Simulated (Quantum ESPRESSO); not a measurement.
# Li2O (Fm-3m): what a setting does to the phonons, part 4 of 5

Which settings are enough for the phonons of Li2O (Fm-3m)?

Quantum ESPRESSO 7.5; DFT LDA, scalar-relativistic, plane waves, PseudoDojo norm-conserving pseudopotentials.

So far. Step 18 (Linear response at Γ, k mesh 12×12×12): The highest optical mode without the LO-TO term lies at 562.8 cm⁻¹, +0.0 from the run before, and the lowest at 481.1 cm⁻¹. The relaxed cell has a = 4.491 Å (conventional setting).

**19. The series together: k divisions**

No sum rule. Series, by row:

| k divisions (longest) | mode 1 (cm⁻¹) | mode 2 (cm⁻¹) | mode 3 (cm⁻¹) | mode 4 (cm⁻¹) | mode 5 (cm⁻¹) | mode 6 (cm⁻¹) | mode 7 (cm⁻¹) | mode 8 (cm⁻¹) | mode 9 (cm⁻¹) | mean ε∞ | pressure (GPa) | CPU time (s) |
| --- | --- | --- | --- | --- | --- | --- | --- | --- | --- | --- | --- | --- |
| 2 | 2.27 | 2.27 | 2.27 | 392.4 | 392.4 | 392.4 | 568.4 | 568.4 | 568.4 | 4.243 | 3.17 | 51.4 |
| 3 | 1.44 | 1.44 | 1.44 | 472.7 | 472.7 | 472.7 | 564.5 | 564.5 | 564.5 | 3.064 | 0.1 | 49.8 |
| 4 | 3.05 | 3.05 | 3.05 | 479.9 | 479.9 | 479.9 | 563.2 | 563.2 | 563.2 | 2.94 | -0.01 | 75.1 |
| 6 | 1.51 | 1.51 | 1.51 | 481 | 481 | 481 | 562.8 | 562.8 | 562.8 | 2.898 | -0.03 | 130.3 |
| 8 | 0.41 | 0.41 | 0.41 | 481 | 481 | 481 | 562.8 | 562.8 | 562.8 | 2.897 | -0.03 | 232.2 |
| 12 | 2.49 | 2.49 | 2.49 | 481.1 | 481.1 | 481.1 | 562.8 | 562.8 | 562.8 | 2.897 | -0.03 | 505.6 |

Shifts of the modes along the series. The frequency less that of the tightest run by k divisions:

| k divisions | optical mode 1 (cm⁻¹) | optical mode 4 (cm⁻¹) |
| --- | --- | --- |
| 2.00 | -88.6 | 5.63 |
| 3.00 | -8.34 | 1.69 |
| 4.00 | -1.12 | 0.37 |
| 6.00 | -0.03 | 0.02 |
| 8.00 | -0.01 | 0 |
| 12.00 | 0 | 0 |

The loosest runs are far off; in its optical modes the run next to the reference lies 0.01 cm⁻¹ from it.

**20. Zone-centre response, tr2_ph 1e-08**

tr2_ph bounds the squared change of the induced potential; errors in the frequencies go with its root.

It starts from a fresh copy of the ground state of step 4.

Input file ph.in:

```
phonons
 &inputph
    prefix='x',
    outdir='./tmp',
    fildyn='s.dyn',
    tr2_ph=1.0d-08,
    epsil=.true.,
 /
0.000000000000 0.000000000000 0.000000000000
```

Command:

```console
$ OMP_NUM_THREADS=1 mpirun -n 4 ph.x -nk 4 -in ph.in > ph.out
```

What it wrote:

```text
[banners, grids, parts of the stress and lines that vanish by symmetry left out]
[banner, memory and clock lines left out]
Program PHONON v.7.5

[...]
Exchange-correlation= PW
                           (   1   4   0   0   0   0   0)
[...]
kinetic-energy cut-off    =      84.0000  Ry
     charge density cut-off    =     336.0000  Ry
     convergence threshold     =      1.0E-08
[...]
Exchange-correlation= PW
                           (   1   4   0   0   0   0   0)
[...]
q = (   0.0000000   0.0000000   0.0000000 )
     49 Sym.Ops. (with q -> -q+G )
     G cutoff =  613.0302  (  16049 G-vectors)     FFT grid: ( 36, 36, 36)
     number of k points=    29
[...]
Mode symmetry, O_h (m-3m)  point group:
[...]
Dielectric constant
[...]
End of electric fields calculation
          Dielectric constant in cartesian axis
          (       2.910136108       0.000000000       0.000000000 )
[...]
Effective charges Sum: Mean:       -0.00722
[...]
Effective charges (d Force / dE) in cartesian axis with asr applied:
           atom    1  Li    Mean Z*:        0.84443
[...]
atom    2  Li    Mean Z*:        0.84443
[...]
atom    3  O     Mean Z*:       -1.68885
[...]
q = (    0.000000000   0.000000000   0.000000000 )
[...]
freq (    1) =     -52.389413 [THz] =   -1747.522705 [cm-1]
     freq (    2) =     -52.389413 [THz] =   -1747.522705 [cm-1]
     freq (    3) =     -52.389413 [THz] =   -1747.522705 [cm-1]
     freq (    4) =     -50.307281 [THz] =   -1678.070259 [cm-1]
     freq (    5) =     -50.307281 [THz] =   -1678.070259 [cm-1]
     freq (    6) =     -50.307281 [THz] =   -1678.070259 [cm-1]
     freq (    7) =      32.883903 [THz] =    1096.888940 [cm-1]
     freq (    8) =      32.883903 [THz] =    1096.888940 [cm-1]
     freq (    9) =      32.883903 [THz] =    1096.888940 [cm-1]
[...]
Mode symmetry, O_h (m-3m)  point group:
     freq (   1-   3) =      -1747.5  [cm-1]   --> T_1u G_15  G_4- I
     freq (   4-   6) =      -1678.1  [cm-1]   --> T_2g G_25' G_5+ R
     freq (   7-   9) =       1096.9  [cm-1]   --> T_1u G_15  G_4- I
```

It took 18 s on 4 MPI ranks of Arm Neoverse V1, shared host; 71 s of CPU time.

**21. Zone-centre response, tr2_ph 1e-10**

It starts from a fresh copy of the ground state of step 4.

ph.in, as its differences from that of step 20:

```diff
@@ -5,3 +5,3 @@
     fildyn='s.dyn',
-    tr2_ph=1.0d-08,
+    tr2_ph=1.0d-10,
     epsil=.true.,
```

What it wrote:

```text
[banners, grids, parts of the stress and lines that vanish by symmetry left out]
[banner, memory and clock lines left out]
Program PHONON v.7.5

[...]
Exchange-correlation= PW
                           (   1   4   0   0   0   0   0)
[...]
kinetic-energy cut-off    =      84.0000  Ry
     charge density cut-off    =     336.0000  Ry
     convergence threshold     =      1.0E-10
[...]
Exchange-correlation= PW
                           (   1   4   0   0   0   0   0)
[...]
q = (   0.0000000   0.0000000   0.0000000 )
     49 Sym.Ops. (with q -> -q+G )
     G cutoff =  613.0302  (  16049 G-vectors)     FFT grid: ( 36, 36, 36)
     number of k points=    29
[...]
Mode symmetry, O_h (m-3m)  point group:
[...]
Dielectric constant
[...]
End of electric fields calculation
          Dielectric constant in cartesian axis
          (       2.899365074       0.000000000       0.000000000 )
[...]
Effective charges Sum: Mean:       -0.05437
[...]
Effective charges (d Force / dE) in cartesian axis with asr applied:
           atom    1  Li    Mean Z*:        0.89994
[...]
atom    2  Li    Mean Z*:        0.89994
[...]
atom    3  O     Mean Z*:       -1.79988
[...]
q = (    0.000000000   0.000000000   0.000000000 )
[...]
freq (    1) =     -11.140693 [THz] =    -371.613507 [cm-1]
     freq (    2) =     -11.140693 [THz] =    -371.613507 [cm-1]
     freq (    3) =     -11.140693 [THz] =    -371.613507 [cm-1]
     freq (    4) =       7.970824 [THz] =     265.878082 [cm-1]
     freq (    5) =       7.970824 [THz] =     265.878082 [cm-1]
     freq (    6) =       7.970824 [THz] =     265.878082 [cm-1]
     freq (    7) =      13.567259 [THz] =     452.555057 [cm-1]
     freq (    8) =      13.567259 [THz] =     452.555057 [cm-1]
     freq (    9) =      13.567259 [THz] =     452.555057 [cm-1]
[...]
Mode symmetry, O_h (m-3m)  point group:
     freq (   1-   3) =       -371.6  [cm-1]   --> T_1u G_15  G_4- I
     freq (   4-   6) =        265.9  [cm-1]   --> T_1u G_15  G_4- I
     freq (   7-   9) =        452.6  [cm-1]   --> T_2g G_25' G_5+ R
```

Elapsed: 26 s, on 4 MPI ranks; 1.8 min of CPU time.

**22. Linear response at Γ, tr2_ph 1e-12**

It starts from a fresh copy of the ground state of step 4.

ph.in, as its differences from that of step 21:

```diff
@@ -5,3 +5,3 @@
     fildyn='s.dyn',
-    tr2_ph=1.0d-10,
+    tr2_ph=1.0d-12,
     epsil=.true.,
```

What it wrote:

```text
[banners, grids, parts of the stress and lines that vanish by symmetry left out]
[banner, memory and clock lines left out]
Program PHONON v.7.5

[...]
Exchange-correlation= PW
                           (   1   4   0   0   0   0   0)
[...]
kinetic-energy cut-off    =      84.0000  Ry
     charge density cut-off    =     336.0000  Ry
     convergence threshold     =      1.0E-12
[...]
Exchange-correlation= PW
                           (   1   4   0   0   0   0   0)
[...]
q = (   0.0000000   0.0000000   0.0000000 )
     49 Sym.Ops. (with q -> -q+G )
     G cutoff =  613.0302  (  16049 G-vectors)     FFT grid: ( 36, 36, 36)
     number of k points=    29
[...]
Mode symmetry, O_h (m-3m)  point group:
[...]
Dielectric constant
[...]
End of electric fields calculation
          Dielectric constant in cartesian axis
          (       2.896493036      -0.000000000       0.000000000 )
[...]
Effective charges Sum: Mean:        0.00323
[...]
Effective charges (d Force / dE) in cartesian axis with asr applied:
           atom    1  Li    Mean Z*:        0.88742
[...]
atom    2  Li    Mean Z*:        0.88742
[...]
atom    3  O     Mean Z*:       -1.77483
[...]
q = (    0.000000000   0.000000000   0.000000000 )
[...]
freq (    1) =      -0.996312 [THz] =     -33.233399 [cm-1]
     freq (    2) =      -0.996312 [THz] =     -33.233399 [cm-1]
     freq (    3) =      -0.996312 [THz] =     -33.233399 [cm-1]
     freq (    4) =      14.518595 [THz] =     484.288209 [cm-1]
     freq (    5) =      14.518595 [THz] =     484.288209 [cm-1]
     freq (    6) =      14.518595 [THz] =     484.288209 [cm-1]
     freq (    7) =      16.898824 [THz] =     563.684090 [cm-1]
     freq (    8) =      16.898824 [THz] =     563.684090 [cm-1]
     freq (    9) =      16.898824 [THz] =     563.684090 [cm-1]
[...]
Mode symmetry, O_h (m-3m)  point group:
     freq (   1-   3) =        -33.2  [cm-1]   --> T_1u G_15  G_4- I
     freq (   4-   6) =        484.3  [cm-1]   --> T_1u G_15  G_4- I
     freq (   7-   9) =        563.7  [cm-1]   --> T_2g G_25' G_5+ R
```

It took 35 s on 4 MPI ranks.

**23. Zone-centre response, tr2_ph 1e-14**

It starts from a fresh copy of the ground state of step 4.

ph.in, as its differences from that of step 22:

```diff
@@ -5,3 +5,3 @@
     fildyn='s.dyn',
-    tr2_ph=1.0d-12,
+    tr2_ph=1.0d-14,
     epsil=.true.,
```

What it wrote:

```text
[banners, grids, parts of the stress and lines that vanish by symmetry left out]
[banner, memory and clock lines left out]
Program PHONON v.7.5

[...]
Exchange-correlation= PW
                           (   1   4   0   0   0   0   0)
[...]
kinetic-energy cut-off    =      84.0000  Ry
     charge density cut-off    =     336.0000  Ry
     convergence threshold     =      1.0E-14
[...]
Exchange-correlation= PW
                           (   1   4   0   0   0   0   0)
[...]
q = (   0.0000000   0.0000000   0.0000000 )
     49 Sym.Ops. (with q -> -q+G )
     G cutoff =  613.0302  (  16049 G-vectors)     FFT grid: ( 36, 36, 36)
     number of k points=    29
[...]
Mode symmetry, O_h (m-3m)  point group:
[...]
Dielectric constant
[...]
End of electric fields calculation
          Dielectric constant in cartesian axis
          (       2.896849375      -0.000000000       0.000000000 )
[...]
Effective charges Sum: Mean:        0.00076
[...]
Effective charges (d Force / dE) in cartesian axis with asr applied:
           atom    1  Li    Mean Z*:        0.88898
[...]
atom    2  Li    Mean Z*:        0.88898
[...]
atom    3  O     Mean Z*:       -1.77796
[...]
q = (    0.000000000   0.000000000   0.000000000 )
[...]
freq (    1) =       0.912514 [THz] =      30.438177 [cm-1]
     freq (    2) =       0.912514 [THz] =      30.438177 [cm-1]
     freq (    3) =       0.912514 [THz] =      30.438177 [cm-1]
     freq (    4) =      14.410472 [THz] =     480.681600 [cm-1]
     freq (    5) =      14.410472 [THz] =     480.681600 [cm-1]
     freq (    6) =      14.410472 [THz] =     480.681600 [cm-1]
     freq (    7) =      16.883652 [THz] =     563.178005 [cm-1]
     freq (    8) =      16.883652 [THz] =     563.178005 [cm-1]
     freq (    9) =      16.883652 [THz] =     563.178005 [cm-1]
[...]
Mode symmetry, O_h (m-3m)  point group:
     freq (   1-   3) =         30.4  [cm-1]   --> T_1u G_15  G_4- I
     freq (   4-   6) =        480.7  [cm-1]   --> T_1u G_15  G_4- I
     freq (   7-   9) =        563.2  [cm-1]   --> T_2g G_25' G_5+ R
```

Run time: 42 s. Hardware: 4 MPI ranks; 2.8 min of CPU time.

**24. Linear response at Γ, tr2_ph 1e-16**

It starts from a fresh copy of the ground state of step 4.

ph.in, as its differences from that of step 23:

```diff
@@ -5,3 +5,3 @@
     fildyn='s.dyn',
-    tr2_ph=1.0d-14,
+    tr2_ph=1.0d-16,
     epsil=.true.,
```

What it wrote:

```text
[banners, grids, parts of the stress and lines that vanish by symmetry left out]
[banner, memory and clock lines left out]
Program PHONON v.7.5

[...]
Exchange-correlation= PW
                           (   1   4   0   0   0   0   0)
[...]
kinetic-energy cut-off    =      84.0000  Ry
     charge density cut-off    =     336.0000  Ry
     convergence threshold     =      1.0E-16
[...]
Exchange-correlation= PW
                           (   1   4   0   0   0   0   0)
[...]
q = (   0.0000000   0.0000000   0.0000000 )
     49 Sym.Ops. (with q -> -q+G )
     G cutoff =  613.0302  (  16049 G-vectors)     FFT grid: ( 36, 36, 36)
     number of k points=    29
[...]
Mode symmetry, O_h (m-3m)  point group:
[...]
Dielectric constant
[...]
End of electric fields calculation
          Dielectric constant in cartesian axis
          (       2.896850575       0.000000000       0.000000000 )
[...]
Effective charges Sum: Mean:        0.00035
[...]
Effective charges (d Force / dE) in cartesian axis with asr applied:
           atom    1  Li    Mean Z*:        0.88889
[...]
atom    2  Li    Mean Z*:        0.88889
[...]
atom    3  O     Mean Z*:       -1.77778
[...]
q = (    0.000000000   0.000000000   0.000000000 )
[...]
freq (    1) =       0.263249 [THz] =       8.781038 [cm-1]
     freq (    2) =       0.263249 [THz] =       8.781038 [cm-1]
     freq (    3) =       0.263249 [THz] =       8.781038 [cm-1]
     freq (    4) =      14.420861 [THz] =     481.028129 [cm-1]
     freq (    5) =      14.420861 [THz] =     481.028129 [cm-1]
     freq (    6) =      14.420861 [THz] =     481.028129 [cm-1]
     freq (    7) =      16.874662 [THz] =     562.878139 [cm-1]
     freq (    8) =      16.874662 [THz] =     562.878139 [cm-1]
     freq (    9) =      16.874662 [THz] =     562.878139 [cm-1]
[...]
Mode symmetry, O_h (m-3m)  point group:
     freq (   1-   3) =          8.8  [cm-1]   --> T_1u G_15  G_4- I
     freq (   4-   6) =        481.0  [cm-1]   --> T_1u G_15  G_4- I
     freq (   7-   9) =        562.9  [cm-1]   --> T_2g G_25' G_5+ R
```

Elapsed: 48 s, on 4 MPI ranks.

The highest optical mode without the LO-TO term lies at 562.9 cm⁻¹, -0.3 from the run before, and the lowest at 481.0 cm⁻¹; 24 response iterations.

**25. Zone-centre response, tr2_ph 1e-18**

It starts from a fresh copy of the ground state of step 4.

ph.in, as its differences from that of step 24:

```diff
@@ -5,3 +5,3 @@
     fildyn='s.dyn',
-    tr2_ph=1.0d-16,
+    tr2_ph=1.0d-18,
     epsil=.true.,
```

What it wrote:

```text
[banners, grids, parts of the stress and lines that vanish by symmetry left out]
[banner, memory and clock lines left out]
Program PHONON v.7.5

[...]
Exchange-correlation= PW
                           (   1   4   0   0   0   0   0)
[...]
kinetic-energy cut-off    =      84.0000  Ry
     charge density cut-off    =     336.0000  Ry
     convergence threshold     =      1.0E-18
[...]
Exchange-correlation= PW
                           (   1   4   0   0   0   0   0)
[...]
q = (   0.0000000   0.0000000   0.0000000 )
     49 Sym.Ops. (with q -> -q+G )
     G cutoff =  613.0302  (  16049 G-vectors)     FFT grid: ( 36, 36, 36)
     number of k points=    29
[...]
Mode symmetry, O_h (m-3m)  point group:
[...]
Dielectric constant
[...]
End of electric fields calculation
          Dielectric constant in cartesian axis
          (       2.896850575       0.000000000       0.000000000 )
[...]
Effective charges Sum: Mean:        0.00035
[...]
Effective charges (d Force / dE) in cartesian axis with asr applied:
           atom    1  Li    Mean Z*:        0.88889
[...]
atom    2  Li    Mean Z*:        0.88889
[...]
atom    3  O     Mean Z*:       -1.77778
[...]
q = (    0.000000000   0.000000000   0.000000000 )
[...]
freq (    1) =       0.012366 [THz] =       0.412486 [cm-1]
     freq (    2) =       0.012366 [THz] =       0.412486 [cm-1]
     freq (    3) =       0.012366 [THz] =       0.412486 [cm-1]
     freq (    4) =      14.421218 [THz] =     481.040052 [cm-1]
     freq (    5) =      14.421218 [THz] =     481.040052 [cm-1]
     freq (    6) =      14.421218 [THz] =     481.040052 [cm-1]
     freq (    7) =      16.872694 [THz] =     562.812497 [cm-1]
     freq (    8) =      16.872694 [THz] =     562.812497 [cm-1]
     freq (    9) =      16.872694 [THz] =     562.812497 [cm-1]
[...]
Mode symmetry, O_h (m-3m)  point group:
     freq (   1-   3) =          0.4  [cm-1]   --> T_1u G_15  G_4- I
     freq (   4-   6) =        481.0  [cm-1]   --> T_1u G_15  G_4- I
     freq (   7-   9) =        562.8  [cm-1]   --> T_2g G_25' G_5+ R
```

The job ended after 53 s (4 MPI ranks; 3.5 min of CPU time).

The highest optical mode without the LO-TO term lies at 562.8 cm⁻¹, -0.1 from the run before, and the lowest at 481.0 cm⁻¹; 27 response iterations.

(Part 4 of 5 ends here.)

[Host names and launcher messages were left out of these logs when they were recorded.]

[Logs are printed without paths, hosts, clocks, repeated set-up lines and the standing remarks that a program may print on its own settings, such as how far it seeks lower states.]

[Hosts, paths, dates, database ids (printed as entryN), source tags and the programs' standing remarks are cut or masked in the printed files.]
